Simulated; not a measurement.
# Gd3SnC: parallel and opposed starts

A self-consistent run ends on one state, which hangs on the start. Several orders of Gd3SnC are therefore started and their energies compared.

Calculated with an electronic-structure code; LDA with U = 6 eV on Gd f; plane-wave spin-polarised DFT, collinear, default PAW files, self-consistent single point.

Most raw output is cut from this account.

In doubt: couplings from runs with rigid moments are approximate, which bears on exchange couplings and what follows from them.

## Step 1: Starting point

The structure is cubic, space group Pm-3m (No. 221). The conventional cell has a = 4.947 Å, b = 4.947 Å, c = 4.947 Å, α = 90.00°, β = 90.00°, γ = 90.00°. Nearest to Gd lie 2 C at 2.47 Å and 8 Gd at 3.50 Å and 4 Sn at 3.50 Å. Sn has 12 Gd at 3.50 Å nearest. Nearest to C lie 6 Gd at 2.47 Å. Farther neighbours are not listed.

Coordinates:

```cif
data_structure
_symmetry_space_group_name_H-M 'Pm-3m'
_symmetry_Int_Tables_number 221
_cell_length_a 4.9475
_cell_length_b 4.9475
_cell_length_c 4.9475
_cell_angle_alpha 90.000
_cell_angle_beta 90.000
_cell_angle_gamma 90.000
_cell_volume 121.10
loop_
_atom_site_label
_atom_site_type_symbol
_atom_site_symmetry_multiplicity
_atom_site_Wyckoff_symbol
_atom_site_fract_x
_atom_site_fract_y
_atom_site_fract_z
_atom_site_occupancy
Gd1 Gd 3 d 0.50000 0.00000 0.00000 1
Sn1 Sn 1 b 0.50000 0.50000 0.50000 1
C1 C 1 a 0.00000 0.00000 0.00000 1
```

## Step 2: Order 1, typed as ferro +++

The first start has every moment pointing the same way.

The input, input.yaml:

```yaml
crystal:
  lattice:
    - [4.9474780367, 0.0, 0.0]
    - [0.0, 4.9474780367, 0.0]
    - [0.0, 0.0, 4.9474780367]
  atoms:
    - { symbol: Gd, position: [0.5, 0.0, 0.0], spin: 7.0 }
    - { symbol: Gd, position: [0.0, 0.5, 0.0], spin: 7.0 }
    - { symbol: Gd, position: [0.0, 0.0, 0.5], spin: 7.0 }
    - { symbol: Sn, position: [0.5, 0.5, 0.5] }
    - { symbol: C, position: [0.0, 0.0, 0.0] }
magnetization:
  spin_polarized: true
kpoints:
  mp_grid: { grid: [10, 10, 10] }
hamiltonian:
  xc: lda
  hubbard:
    sites: [{ species: Gd, l: f, u_eff: 6.0 }]
    projectors: ortho-atomic
scf:
  occupations: { method: fermi_dirac, width: 0.15 }
  lower_state_search: "off"
checkpoint:
  write: ground.run
  compress: false
  write_wavefunctions: false
  write_every: 100000
```

Started as:

```sh
$ dft run input.yaml --threads 4 --pin off --max-ram 8192MiB --backend cpu --events-out ev --progress --plain --runs-dir out
```

The job ended after 34 s (4 threads of Arm Neoverse V1, shared host; peak memory 1 GiB; 2.1 min of CPU time).

Site moment by atom:

```tsv
atom	site moment (μB)
Gd1	6.97
Gd2	6.97
Gd3	6.97
Sn4	-0.09
C5	-0.17
```

The run ends ferromagnetic, with moments up to 6.97 μB.

## Step 3: Run 2 (ferri ++−)

Now an order with opposed moments, at the same cutoff and smearing.

Changes to input.yaml since step 2:

```diff
@@ -8,3 +8,3 @@
     - { symbol: Gd, position: [0.0, 0.5, 0.0], spin: 7.0 }
-    - { symbol: Gd, position: [0.0, 0.0, 0.5], spin: 7.0 }
+    - { symbol: Gd, position: [0.0, 0.0, 0.5], spin: -7.0 }
     - { symbol: Sn, position: [0.5, 0.5, 0.5] }
```

Elapsed: 70 s, on 4 threads; peak memory 1.7 GiB; 4.5 min of CPU time.

Site moment by atom:

```tsv
atom	site moment (μB)
Gd1	6.96
Gd2	6.96
Gd3	-6.95
Sn4	-0.03
C5	-0.06
```

The run ends ferrimagnetic, with moments up to 6.96 μB, 7.79 meV an atom above the first run in free energy.

## Step 4: Run 3 (antiferro q=(1/2,1/2,1/2) +−+−+−)

Wavevectors q are in fractions of the reciprocal vectors of the first cell as typed.

The cell is doubled to 10 atoms to hold this order.

input.yaml, the sections that differ from step 3:

```yaml
crystal:
  lattice:
    - [9.8949560734, 0.0, 0.0]
    - [4.9474780367, 4.9474780367, 0.0]
    - [4.9474780367, 0.0, 4.9474780367]
  atoms:
    - { symbol: Gd, position: [0.25, 0.0, 0.0], spin: 7.0 }
    - { symbol: Gd, position: [0.75, 0.0, 0.0], spin: -7.0 }
    - { symbol: Gd, position: [0.75, 0.5, 0.0], spin: 7.0 }
    - { symbol: Gd, position: [0.25, 0.5, 0.0], spin: -7.0 }
    - { symbol: Gd, position: [0.75, 0.0, 0.5], spin: 7.0 }
    - { symbol: Gd, position: [0.25, 0.0, 0.5], spin: -7.0 }
    - { symbol: Sn, position: [0.75, 0.5, 0.5] }
    - { symbol: Sn, position: [0.25, 0.5, 0.5] }
    - { symbol: C, position: [0.0, 0.0, 0.0] }
    - { symbol: C, position: [0.5, 0.0, 0.0] }
kpoints:
  mp_grid: { grid: [5, 10, 10] }
# magnetization, hamiltonian, scf, checkpoint: as in step 3
```

Wall time 87 s (4 threads); peak memory 2.8 GiB; 5.7 min of CPU time.

Site moment by atom:

```tsv
atom	site moment (μB)
Gd1	6.97
Gd2	-6.97
Gd3	6.97
Gd4	-6.97
Gd5	6.97
Gd6	-6.97
Sn7	0.00
Sn8	0.00
C9	0.00
C10	0.00
```

The run ends antiferromagnetic, with moments up to 6.97 μB, 3.49 meV an atom above the first run in free energy.

## Step 5: Start 4: antiferro q=(0,1/2,1/2) +−+−+−

A self-consistent run from these starting moments shows which magnetic state they lead to.

The cell is doubled to 10 atoms to hold this order.

This run holds the same structure in another cell (a 9.895 → 4.947 Å, b 6.997 → 9.895 Å, α 60.0 → 45.0°, β 45.0 → 90.0°, γ 45.0 → 90.0°).

input.yaml, the sections that differ from step 4:

```yaml
crystal:
  lattice:
    - [4.9474780367, 0.0, 0.0]
    - [0.0, 9.8949560734, 0.0]
    - [0.0, 4.9474780367, 4.9474780367]
  atoms:
    - { symbol: Gd, position: [0.5, 0.0, 0.0], spin: 7.0 }
    - { symbol: Gd, position: [0.5, 0.5, 0.0], spin: -7.0 }
    - { symbol: Gd, position: [0.0, 0.25, 0.0], spin: 7.0 }
    - { symbol: Gd, position: [0.0, 0.75, 0.0], spin: -7.0 }
    - { symbol: Gd, position: [0.0, 0.75, 0.5], spin: 7.0 }
    - { symbol: Gd, position: [0.0, 0.25, 0.5], spin: -7.0 }
    - { symbol: Sn, position: [0.5, 0.0, 0.5] }
    - { symbol: Sn, position: [0.5, 0.5, 0.5] }
    - { symbol: C, position: [0.0, 0.0, 0.0] }
    - { symbol: C, position: [0.0, 0.5, 0.0] }
kpoints:
  mp_grid: { grid: [10, 5, 10] }
# magnetization, hamiltonian, scf, checkpoint: as in step 4
```

The job ended after 4.8 min (4 threads; peak memory 4.3 GiB; 19 min of CPU time).

The run ends antiferromagnetic, with moments up to 6.97 μB, 3.48 meV an atom above the first run in free energy.

## Step 6: Run 5 (antiferro q=(0,0,1/2) +−+−+−)

This order needs a doubled cell of 10 atoms.

This run holds the same structure in another cell (b 9.895 → 4.947 Å, c 6.997 → 9.895 Å, α 45.0 → 90.0°).

input.yaml, the sections that differ from step 5:

```yaml
crystal:
  lattice:
    - [4.9474780367, 0.0, 0.0]
    - [0.0, 4.9474780367, 0.0]
    - [0.0, 0.0, 9.8949560734]
  atoms:
    - { symbol: Gd, position: [0.5, 0.0, 0.0], spin: 7.0 }
    - { symbol: Gd, position: [0.5, 0.0, 0.5], spin: -7.0 }
    - { symbol: Gd, position: [0.0, 0.5, 0.0], spin: 7.0 }
    - { symbol: Gd, position: [0.0, 0.5, 0.5], spin: -7.0 }
    - { symbol: Gd, position: [0.0, 0.0, 0.25], spin: 7.0 }
    - { symbol: Gd, position: [0.0, 0.0, 0.75], spin: -7.0 }
    - { symbol: Sn, position: [0.5, 0.5, 0.25] }
    - { symbol: Sn, position: [0.5, 0.5, 0.75] }
    - { symbol: C, position: [0.0, 0.0, 0.0] }
    - { symbol: C, position: [0.0, 0.0, 0.5] }
kpoints:
  mp_grid: { grid: [10, 10, 5] }
# magnetization, hamiltonian, scf, checkpoint: as in step 5
```

Wall time 2.7 min (4 threads); peak memory 2.8 GiB.

The run ends antiferromagnetic, with moments up to 6.97 μB, 3.37 meV an atom above the first run in free energy.

## Step 7: Run 6 (antiferro q=(0,0,1/2) +−−++−)

The cell is doubled to 10 atoms to hold this order.

Changes to input.yaml since step 6:

```diff
@@ -8,4 +8,4 @@
     - { symbol: Gd, position: [0.5, 0.0, 0.5], spin: -7.0 }
-    - { symbol: Gd, position: [0.0, 0.5, 0.0], spin: 7.0 }
-    - { symbol: Gd, position: [0.0, 0.5, 0.5], spin: -7.0 }
+    - { symbol: Gd, position: [0.0, 0.5, 0.0], spin: -7.0 }
+    - { symbol: Gd, position: [0.0, 0.5, 0.5], spin: 7.0 }
     - { symbol: Gd, position: [0.0, 0.0, 0.25], spin: 7.0 }
```

Wall time 2.7 min (4 threads); peak memory 2.8 GiB; 11 min of CPU time.

The run ends antiferromagnetic, with moments up to 6.97 μB, 5.42 meV an atom above the first run in free energy.

## Step 8: Energies of the orders

Lowest of the starts tried; no proof of the ground state. Ranking, by row:

```tsv
typed order	final state	order kept	energy over the lowest (meV an atom)	energy (meV a magnetic atom)	largest moment (μB)	net moment (μB a cell)	atoms
ferro +++	ferromagnetic	yes	0	0	6.972	21.57	5
antiferro q=(0,0,1/2) +-+-+-	antiferromagnetic	yes	3.374	5.623	6.972	0	10
antiferro q=(0,1/2,1/2) +-+-+-	antiferromagnetic	yes	3.481	5.801	6.967	0	10
antiferro q=(1/2,1/2,1/2) +-+-+-	antiferromagnetic	yes	3.491	5.818	6.967	0	10
antiferro q=(0,0,1/2) +--++-	antiferromagnetic	yes	5.415	9.025	6.967	0	10
ferri ++-	ferrimagnetic	yes	7.789	12.98	6.96	7.191	5
```

## Step 9: Against a Heisenberg model

Couplings from a run on the lowest state (rigid moments), for some of the shells:

```tsv
pair	distance (Å)	mean J (meV)	range within the shell (meV)
Gd–Gd	3.50	1.01	0
Gd–Gd	4.95	-0.363	0.78
Gd–Gd	6.06	0.0890	0
Gd–Gd	7.00	-0.0632	0.60
Gd–Gd	7.82	0.0210	0
Gd–Gd	8.57	0.0155	0
Gd–Gd	9.26	0.0147	0
Gd–Gd	9.89	-0.0260	0.059
```

With E = −Σ J e·e over ordered pairs, summed pair by pair out to 10.50 Å, the orders cost (meV a magnetic atom):

```tsv
typed order	self-consistent	from the couplings
ferro +++	0.0	0.0
antiferro q=(0,0,1/2) +-+-+-	5.6	5.7
antiferro q=(0,1/2,1/2) +-+-+-	5.8	6.0
antiferro q=(1/2,1/2,1/2) +-+-+-	5.8	5.8
antiferro q=(0,0,1/2) +--++-	9.0	9.8
ferri ++-	13.0	13.3
```

## Step 10: Summary of results

| Item | Value |
| --- | --- |
| lowest state found | ferromagnetic (typed ferro +++) |
| largest site moment in that state | 6.97 μB |
| net moment a cell in that state | 21.6 μB |
| next state | antiferromagnetic, 5.62 meV a magnetic atom higher |

Of the runs that finished, the ferromagnetic state from the start «ferro +++» lies lowest, with moments up to 6.97 μB, 5.6 meV a magnetic atom below the next, an antiferromagnetic state. The moments on Gd change by no more than 1 % between the orders, so they keep their size. A coupling run on the lowest state with moments reads a negative rotation (-0.26 meV a cell at q = (0.10, 0.10, 0.10) of its cell, a point of a coarse mesh), so another order, collinear or not, may lie lower; for orders in the ranking the self-consistent energies outweigh this reading. The couplings rank the orders otherwise than the self-consistent runs; why was not tested. These are free energies at a smearing of 0.15 eV.

Caveats: Only free energies at a smearing of 0.15 eV are compared; with states at the Fermi level the differences shift at zero width. Only the starts of this study were tried; further patterns, canted and longer-period orders are not in the ranking. The cell is a computed entry of a database, at its computed volume; whether it is the phase that this substance takes at low temperature was not checked, so the results belong to this structure alone. The program's own search for lower states was off in the run that this rests on. The 4f shell is half filled, so it carries no orbital moment to first order.

[Logs and program files are shortened in this print: banners, set-up blocks, solver, clock and traceback lines can be left out without a mark of their own.]

[Logs are printed without paths, hosts, clocks, repeated set-up lines and the standing remarks that a program may print on its own settings, such as how far it seeks lower states.]

[Hosts, paths, dates, database ids (printed as entryN), source tags and the programs' standing remarks are cut or masked in the printed files.]

[Where a cell is said to come from a database of computed structures, the database is the Materials Project.]
